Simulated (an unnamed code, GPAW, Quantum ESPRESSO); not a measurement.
# Bands by layer and vacuum level of monolayer T-MnBr2, part 5 of 7

How far below the vacuum do the levels of monolayer T-MnBr2 lie, and where along the normal do they sit?

unnamed code, Quantum ESPRESSO 7.5 and GPAW 26.7.0; DFT, LDA, plane-wave PAW, default files, scalar-relativistic (the session's first sound run).

So far. Step 2 (The crystal that the slab is cut from): At this lattice the functional leaves a pressure of -3.6 GPa, which narrows the bands against the functional's own equilibrium. Step 4 (Layer-resolved bands, DOS and potential): The largest force component on a free atom is 0.069 eV/Å. The relaxation held a dispersion term that this run leaves out, so the two needn't agree; the term doesn't enter the levels. At the Fermi level the DOS is 0.00 states/eV a cell, a small value.

### Step 7. Projected DOS and spectra

Level of this step: DFT, LDA, plane waves, ultrasoft GBRV pseudopotentials, scalar-relativistic (Quantum ESPRESSO).

projwfc.x splits the states by atom and shell, which the spectra need, since each shell has its own cross section.

Input file projwfc.in:

```
&projwfc
  prefix = 'pes'
  outdir = './tmp'
  filpdos = 'pes'
  ngauss = 0
  degauss = 0.00882
  DeltaE = 0.05
  Emin = -31.19
  Emax = 10.81
/
```

On the command line:

```
$ OMP_NUM_THREADS=1 mpirun -n 8 projwfc.x -in projwfc.in > projwfc.out
```

The log of the run:

```text
[banner, memory and clock lines left out]
Program PROJWFC v.7.5 starts

          URL

     ./tmp/pes.save/

     IMPORTANT: XC functional enforced from input :
     Exchange-correlation= PZ
                           (   1   1   0   0   0   0   0)
     Any further DFT definition will be discarded
     Please, verify this is what you really want

     Check: negative core charge=   -0.000011

     negative rho (up, down):  2.215E-04 8.240E-04

     Gaussian broadening (read from input): ngauss,degauss=   0    0.008820

     Calling projwave ....
     one sub-group per band group will be used

     linear algebra parallelized on   4 procs

  Problem Sizes
  natomwfc =           21
  nx       =           11
  nbnd     =           24
  nkstot   =           38
  npwx     =          768
  nkb      =           54

     Atomic states used for projection
     (read from pseudopotential files):

     state #   1: atom   1 (Br ), wfc  1 (l=0 m= 1)
     state #   2: atom   1 (Br ), wfc  2 (l=1 m= 1)
     state #   3: atom   1 (Br ), wfc  2 (l=1 m= 2)
     state #   4: atom   1 (Br ), wfc  2 (l=1 m= 3)
     state #   5: atom   2 (Mn ), wfc  1 (l=0 m= 1)
     state #   6: atom   2 (Mn ), wfc  2 (l=1 m= 1)
     state #   7: atom   2 (Mn ), wfc  2 (l=1 m= 2)
     state #   8: atom   2 (Mn ), wfc  2 (l=1 m= 3)
     state #   9: atom   2 (Mn ), wfc  3 (l=0 m= 1)
     state #  10: atom   2 (Mn ), wfc  4 (l=2 m= 1)
     state #  11: atom   2 (Mn ), wfc  4 (l=2 m= 2)
     state #  12: atom   2 (Mn ), wfc  4 (l=2 m= 3)
     state #  13: atom   2 (Mn ), wfc  4 (l=2 m= 4)
     state #  14: atom   2 (Mn ), wfc  4 (l=2 m= 5)
     state #  15: atom   2 (Mn ), wfc  5 (l=1 m= 1)
     state #  16: atom   2 (Mn ), wfc  5 (l=1 m= 2)
     state #  17: atom   2 (Mn ), wfc  5 (l=1 m= 3)
     state #  18: atom   3 (Br ), wfc  1 (l=0 m= 1)
     state #  19: atom   3 (Br ), wfc  2 (l=1 m= 1)
     state #  20: atom   3 (Br ), wfc  2 (l=1 m= 2)
     state #  21: atom   3 (Br ), wfc  2 (l=1 m= 3)

 k =   0.0000000000  0.0000000000  0.0000000000
==== e(   1) =   -82.08660 eV ====
     psi = 0.994*[#   5]+0.002*[#   2]+0.002*[#  19]
    |psi|^2 = 1.000
==== e(   2) =   -51.19730 eV ====
     psi = 0.499*[#   7]+0.499*[#   8]+0.001*[#  16]+0.001*[#  17]
    |psi|^2 = 1.000
==== e(   3) =   -51.19730 eV ====
     psi = 0.499*[#   7]+0.499*[#   8]+0.001*[#  16]+0.001*[#  17]
    |psi|^2 = 1.000
==== e(   4) =   -51.18593 eV ====
     psi = 0.999*[#   6]
    |psi|^2 = 1.000
==== e(   5) =   -17.54769 eV ====
     psi = 0.381*[#   1]+0.381*[#  18]+0.233*[#   9]+0.002*[#   2]+0.002*[#  19]
          +0.001*[#   5]
    |psi|^2 = 1.000
==== e(   6) =   -16.92832 eV ====
     psi = 0.376*[#   1]+0.376*[#  18]+0.246*[#  15]
    |psi|^2 = 1.000
==== e(   7) =    -7.14219 eV ====
     psi = 0.343*[#   2]+0.343*[#  19]+0.136*[#  10]+0.107*[#   9]+0.031*[#   1]
          +0.031*[#  18]+0.004*[#   5]
    |psi|^2 = 0.994
==== e(   8) =    -5.61707 eV ====
     psi = 0.204*[#  13]+0.204*[#  14]+0.102*[#   3]+0.102*[#   4]+0.102*[#  20]
          +0.102*[#  21]+0.090*[#  11]+0.090*[#  12]
    |psi|^2 = 0.994
==== e(   9) =    -5.61707 eV ====
     psi = 0.204*[#  13]+0.204*[#  14]+0.102*[#   3]+0.102*[#   4]+0.102*[#  20]
          +0.102*[#  21]+0.090*[#  11]+0.090*[#  12]
    |psi|^2 = 0.994
==== e(  10) =    -4.25504 eV ====
     psi = 0.497*[#   2]+0.497*[#  19]+0.002*[#  15]
    |psi|^2 = 0.997
==== e(  11) =    -3.99527 eV ====
     psi = 0.328*[#  11]+0.328*[#  12]+0.168*[#  13]+0.168*[#  14]
    |psi|^2 = 0.994
==== e(  12) =    -3.99527 eV ====
     psi = 0.328*[#  11]+0.328*[#  12]+0.168*[#  13]+0.168*[#  14]
    |psi|^2 = 0.994
==== e(  13) =    -3.63616 eV ====
     psi = 0.855*[#  10]+0.048*[#   2]+0.048*[#  19]+0.031*[#   9]+0.007*[#   1]
          +0.007*[#  18]
    |psi|^2 = 0.996
==== e(  14) =    -3.36123 eV ====
     psi = 0.240*[#   3]+0.240*[#   4]+0.240*[#  20]+0.240*[#  21]+0.018*[#  16]
          +0.018*[#  17]
    |psi|^2 = 0.998
==== e(  15) =    -3.36123 eV ====
     psi = 0.240*[#   3]+0.240*[#   4]+0.240*[#  20]+0.240*[#  21]+0.018*[#  16]
          +0.018*[#  17]
    |psi|^2 = 0.998
==== e(  16) =    -1.53740 eV ====
     psi = 0.147*[#   3]+0.147*[#   4]+0.147*[#  20]+0.147*[#  21]+0.126*[#  13]
          +0.126*[#  14]+0.078*[#  11]+0.078*[#  12]
    |psi|^2 = 0.998
[...]
psi = 0.147*[#   3]+0.147*[#   4]+0.147*[#  20]+0.147*[#  21]+0.126*[#  13]
          +0.126*[#  14]+0.078*[#  11]+0.078*[#  12]
[...]
psi = 0.534*[#   9]+0.085*[#   2]+0.085*[#  19]+0.069*[#   1]+0.069*[#  18]
          +0.001*[#  10]
[...]
psi = 0.682*[#  15]+0.112*[#   1]+0.112*[#  18]+0.001*[#   2]+0.001*[#  19]

[...]
psi = 0.027*[#   9]+0.004*[#   2]+0.004*[#  19]+0.004*[#   1]+0.004*[#  18]

[...]
psi = 0.039*[#   9]+0.005*[#   1]+0.005*[#  18]+0.005*[#   2]+0.005*[#  19]
          +0.002*[#  10]
[...]
psi = 0.018*[#  15]+0.002*[#   1]+0.002*[#  18]
[...]
psi = 0.397*[#  16]+0.397*[#  17]+0.007*[#   3]+0.007*[#   4]+0.007*[#  20]
          +0.007*[#  21]+0.001*[#   7]+0.001*[#   8]
[...]
k =   0.0000000000  0.0962250449  0.0000000000
[...]
psi = 0.992*[#   5]+0.002*[#   2]+0.002*[#  19]+0.002*[#  16]+0.002*[#  17]

[...]
psi = 0.499*[#   7]+0.499*[#   8]
[...]
psi = 0.499*[#   7]+0.499*[#   8]+0.001*[#  16]+0.001*[#  17]
[...]
psi = 0.999*[#   6]
[...]
psi = 0.377*[#   1]+0.377*[#  18]+0.206*[#   9]+0.016*[#  16]+0.016*[#  17]
          +0.002*[#   2]+0.002*[#  19]+0.002*[#   5]
[...]
psi = 0.381*[#   1]+0.381*[#  18]+0.235*[#  15]
[...]
+0.032*[#  18]+0.004*[#   5]+0.003*[#  16]+0.003*[#  17]
[...]
+0.098*[#  21]+0.078*[#  11]+0.078*[#  12]+0.027*[#   2]+0.027*[#  19]
          +0.010*[#  15]+0.001*[#  16]+0.001*[#  17]
[...]
+0.103*[#  21]+0.097*[#  11]+0.097*[#  12]+0.001*[#  16]+0.001*[#  17]

[...]
+0.080*[#   3]+0.080*[#   4]+0.080*[#  20]+0.080*[#  21]+0.018*[#   9]
          +0.004*[#  16]+0.004*[#  17]+0.003*[#   1]+0.003*[#  18]
[...]
+0.012*[#  21]+0.006*[#  13]+0.006*[#  14]+0.002*[#  11]+0.002*[#  12]

[...]
+0.040*[#   4]+0.040*[#  20]+0.040*[#  21]+0.004*[#  16]+0.004*[#  17]

[...]
+0.034*[#   3]+0.034*[#   4]+0.034*[#  20]+0.034*[#  21]+0.033*[#   9]
[...]
k =   0.0000000000 -0.5773502692  0.0000000000
[...]
psi = 0.498*[#   7]+0.498*[#   8]
[...]
psi = 0.498*[#   7]+0.498*[#   8]
[...]
psi = 0.997*[#   6]
[...]
+0.002*[#   3]+0.002*[#   4]+0.002*[#  20]+0.002*[#  21]
[...]
psi = 0.452*[#  13]+0.452*[#  14]+0.047*[#  11]+0.047*[#  12]
[...]
+0.013*[#  21]+0.006*[#   1]+0.006*[#  18]+0.002*[#   9]
[...]
psi = 0.008*[#   9]
[...]
k =   0.0833333333  0.1443375673  0.0000000000
[...]
psi = 0.499*[#   7]+0.499*[#   8]
[...]
psi = 0.499*[#   7]+0.499*[#   8]+0.001*[#  16]+0.001*[#  17]
[...]
psi = 0.998*[#   6]
[...]
k =   0.0833333333  0.2405626122  0.0000000000
[...]
psi = 0.499*[#   7]+0.499*[#   8]
[...]
psi = 0.499*[#   7]+0.499*[#   8]
[...]
psi = 0.998*[#   6]
[...]
k =   0.0833333333  0.3367876570  0.0000000000
[...]
psi = 0.987*[#   5]+0.004*[#  16]+0.004*[#  17]
[...]
psi = 0.499*[#   7]+0.499*[#   8]
[...]
psi = 0.499*[#   7]+0.499*[#   8]
[...]
psi = 0.998*[#   6]
[...]
k =   0.0833333333  0.4330127019  0.0000000000
[...]
psi = 0.990*[#   5]+0.002*[#  16]+0.002*[#  17]
[...]
psi = 0.498*[#   7]+0.498*[#   8]
[...]
psi = 0.998*[#   6]
[...]
psi = 0.005*[#   9]+0.001*[#   2]+0.001*[#  10]+0.001*[#  19]
[...]
k =   0.0833333333  0.5292377467  0.0000000000
[...]
psi = 0.997*[#   6]
[...]
k =   0.1666666667  0.2886751346  0.0000000000
[...]
psi = 0.986*[#   5]+0.004*[#  16]+0.004*[#  17]
[...]
psi = 0.998*[#   6]
[...]
k =   0.1666666667  0.3849001794  0.0000000000
[...]
psi = 0.989*[#   5]+0.003*[#  16]+0.003*[#  17]
[...]
psi = 0.998*[#   6]
[...]
k =   0.1666666667  0.4811252243  0.0000000000
[...]
psi = 0.997*[#   6]
[...]
k =   0.1666666667  0.5773502692  0.0000000000
[...]
psi = 0.997*[#   6]
[...]
k =   0.2500000000  0.4330127019  0.0000000000
[...]
psi = 0.997*[#   6]
[...]
k =   0.2500000000  0.5292377467  0.0000000000
[...]
psi = 0.499*[#   7]+0.499*[#   8]
[...]
psi = 0.997*[#   6]
[...]
+0.004*[#  10]+0.003*[#  
[... cut ...]
[...]
k =   0.0000000000  0.1924500897  0.0000000000
[...]
psi = 0.499*[#   7]+0.499*[#   8]
[...]
psi = 0.499*[#   7]+0.499*[#   8]
[...]
psi = 0.998*[#   6]
[...]
k =   0.0000000000  0.2886751346  0.0000000000
[...]
psi = 0.499*[#   7]+0.499*[#   8]
[...]
psi = 0.499*[#   7]+0.499*[#   8]
[...]
psi = 0.998*[#   6]
[...]
+0.003*[#   1]+0.003*[#  18]
[...]
+0.002*[#  16]+0.002*[#  17]
[...]
+0.033*[#  12]+0.022*[#  16]+0.022*[#  17]
[...]
+0.002*[#  20]+0.002*[#  21]+0.002*[#   1]+0.002*[#  18]
[...]
+0.010*[#   4]+0.010*[#  20]+0.010*[#  21]
[...]
+0.008*[#  21]+0.001*[#  15]+0.001*[#  16]+0.001*[#  17]
[...]
+0.001*[#  13]+0.001*[#  14]
[...]
+0.002*[#  10]+0.002*[#  13]+0.002*[#  14]
[...]
+0.006*[#  20]+0.006*[#  21]+0.003*[#  13]+0.003*[#  14]
[...]
+0.004*[#  16]+0.004*[#  17]
[...]
+0.003*[#   1]+0.003*[#  18]+0.002*[#  11]+0.002*[#  12]
[...]
k =   0.0000000000  0.3849001794  0.0000000000
[...]
psi = 0.989*[#   5]+0.003*[#  16]+0.003*[#  17]
[...]
psi = 0.498*[#   7]+0.498*[#   8]
[...]
psi = 0.499*[#   7]+0.499*[#   8]
[...]
psi = 0.998*[#   6]
[...]
+0.001*[#   5]
[...]
+0.003*[#   5]+0.002*[#  15]
[...]
+0.003*[#  12]
[...]
+0.002*[#  18]
[...]
+0.009*[#  12]+0.004*[#   1]+0.004*[#  18]+0.001*[#  10]
[...]
+0.034*[#  12]+0.029*[#  16]+0.029*[#  17]
[...]
+0.002*[#   4]+0.002*[#  18]+0.002*[#  20]+0.002*[#  21]
[...]
+0.006*[#   4]+0.006*[#  20]+0.006*[#  21]
[...]
+0.005*[#  21]+0.005*[#   9]
[...]
+0.002*[#  17]
[...]
+0.051*[#   4]+0.051*[#  20]+0.051*[#  21]
[...]
+0.004*[#   5]+0.002*[#   2]+0.002*[#  10]+0.002*[#  19]
[...]
+0.003*[#  13]+0.003*[#  14]
[...]
+0.001*[#  19]
[...]
+0.002*[#   1]+0.002*[#  11]+0.002*[#  12]+0.002*[#  18]
[...]
+0.003*[#  20]+0.003*[#  21]
[...]
k =   0.0000000000  0.4811252243  0.0000000000
[...]
psi = 0.498*[#   7]+0.498*[#   8]+0.001*[#  16]+0.001*[#  17]
[...]
psi = 0.499*[#   7]+0.499*[#   8]
[...]
psi = 0.997*[#   6]
[...]
psi = 0.403*[#   1]+0.403*[#  18]+0.080*[#  16]+0.080*[#  17]+0.022*[#   9]
          +0.005*[#  15]+0.001*[#  11]+0.001*[#  12]
    |psi|^2 = 1.000
==== e(   6) =   -16.48242 eV ====
     psi = 0.457*[#   1]+0.457*[#  18]+0.035*[#  15]+0.010*[#   9]+0.009*[#  16]
[...]
|psi|^2 = 1.000
==== e(   7) =    -6.91686 eV ====
     psi = 0.174*[#   3]+0.174*[#   4]+0.174*[#   9]+0.174*[#  20]+0.174*[#  21]
[...]
+0.009*[#  12]+0.007*[#   1]+0.007*[#  18]+0.003*[#   5]+0.002*[#  10]
          +0.002*[#  15]
    |psi|^2 = 0.995
==== e(   8) =    -6.29581 eV ====
     psi = 0.148*[#   3]+0.148*[#   4]+0.148*[#  20]+0.148*[#  21]+0.110*[#  15]
          +0.069*[#   2]+0.069*[#  19]+0.060*[#  16]+0.060*[#  17]+0.010*[#   1]
          +0.010*[#  18]+0.004*[#  13]+0.004*[#  14]+0.002*[#  11]+0.002*[#  12]

    |psi|^2 = 0.995
==== e(   9) =    -4.96910 eV ====
     psi = 0.349*[#   2]+0.349*[#  19]+0.042*[#   3]+0.042*[#   4]+0.042*[#  20]
          +0.042*[#  21]+0.024*[#  10]+0.015*[#  15]+0.013*[#  13]+0.013*[#  14]
          +0.013*[#  11]+0.013*[#  12]+0.012*[#  16]+0.012*[#  17]+0.006*[#   1]
          +0.006*[#  18]
    |psi|^2 = 0.996
==== e(  10) =    -4.44586 eV ====
     psi = 0.201*[#   3]+0.201*[#   4]+0.201*[#  20]+0.201*[#  21]+0.067*[#  11]
          +0.067*[#  12]+0.014*[#  16]+0.014*[#  17]+0.013*[#  13]+0.013*[#  14]

    |psi|^2 = 0.996
==== e(  11) =    -4.38601 eV ====
     psi = 0.386*[#   2]+0.386*[#  19]+0.027*[#   3]+0.027*[#   4]+0.027*[#  20]
          +0.027*[#  21]+0.025*[#  13]+0.025*[#  14]+0.016*[#  15]+0.013*[#  11]
          +0.013*[#  12]+0.005*[#   1]+0.005*[#  10]+0.005*[#  18]+0.003*[#  16]
          +0.003*[#  17]
    |psi|^2 = 0.996
==== e(  12) =    -4.24304 eV ====
     psi = 0.217*[#   3]+0.217*[#   4]+0.217*[#  20]+0.217*[#  21]+0.041*[#  16]
          +0.041*[#  17]+0.023*[#  11]+0.023*[#  12]
    |psi|^2 = 0.998
==== e(  13) =    -0.80368 eV ====
     psi = 0.289*[#  10]+0.155*[#  11]+0.
```

This step gave:

| Item | Value |
| --- | --- |
| zero of energy | valence-band maximum |
| gap from the DOS mesh | 0.703 eV |
| share of occupied states in no projected shell | 0.0033 of the occupied states in the window |

This run's widths, added to any smearing of the DOS itself: Gaussian 0.35 eV, Lorentzian 0.05 eV plus 0.08 an eV of depth. The intensity by binding energy, zero at the valence-band maximum; values in % of the maximum within 13 eV:

| binding energy (eV) | 21.2 eV | 60 eV | 1486.7 eV | 2150 eV | 5950 eV |
| --- | --- | --- | --- | --- | --- |
| -1 | 1.12 | 0.911 | 1.22 | 1.20 | 1.27 |
| 0 | 21.6 | 21.7 | 21.3 | 19.9 | 18.5 |
| 1 | 10.3 | 12.0 | 10.3 | 9.49 | 8.84 |
| 2 | 61.5 | 99.3 | 59.1 | 51.4 | 42.6 |
| 3 | 99.7 | 38.3 | 99.7 | 99.7 | 99.7 |
| 4 | 75.3 | 45.3 | 75.7 | 74.2 | 73.0 |
| 5 | 57.3 | 16.0 | 61.8 | 63.1 | 67.5 |
| 6 | 14.5 | 4.23 | 16.2 | 16.6 | 18.2 |
| 7 | 2.69 | 1.01 | 3.28 | 3.40 | 4.00 |
| 8 | 1.23 | 0.546 | 1.84 | 1.96 | 2.59 |
| 9 | 0.734 | 0.378 | 1.50 | 1.65 | 2.46 |
| 10 | 0.492 | 0.309 | 1.55 | 1.76 | 2.89 |
| 11 | 0.355 | 0.299 | 1.95 | 2.27 | 3.99 |
| 12 | - | 0.359 | 2.99 | 3.54 | 6.47 |
| 13 | - | 0.585 | 5.83 | 6.97 | 13.0 |
| 14 | - | 1.54 | 17.0 | 20.4 | 38.6 |
| 15 | - | 5.12 | 58.7 | 70.6 | 134 |
| 16 | - | 2.54 | 29.9 | 35.9 | 68.0 |
| 17 | - | 0.755 | 8.54 | 10.2 | 19.3 |

Spectra as before, but with a recipe of its own (widths, and in some runs the light), which changes peak heights and what is resolved: Gaussian 0.35 eV, Lorentzian 0.05 eV plus 0.08 times the binding energy, unpolarised light, analyser at 54.7°, emission 0° from the normal, Fermi edge at 300 K; some photon energies differ too.

(Part 5 of 7 ends here.)

[Logs are printed without paths, hosts, clocks, repeated set-up lines and the standing remarks that a program may print on its own settings, such as how far it seeks lower states.]

[Hosts, paths, dates, database ids (printed as entryN), source tags and the programs' standing remarks are cut or masked in the printed files.]

[Maps of the electrostatic potential energy from the unnamed code leave out the sawtooth potential of an applied field or a dipole correction, so their vacuum need not be flat; work functions include it.]
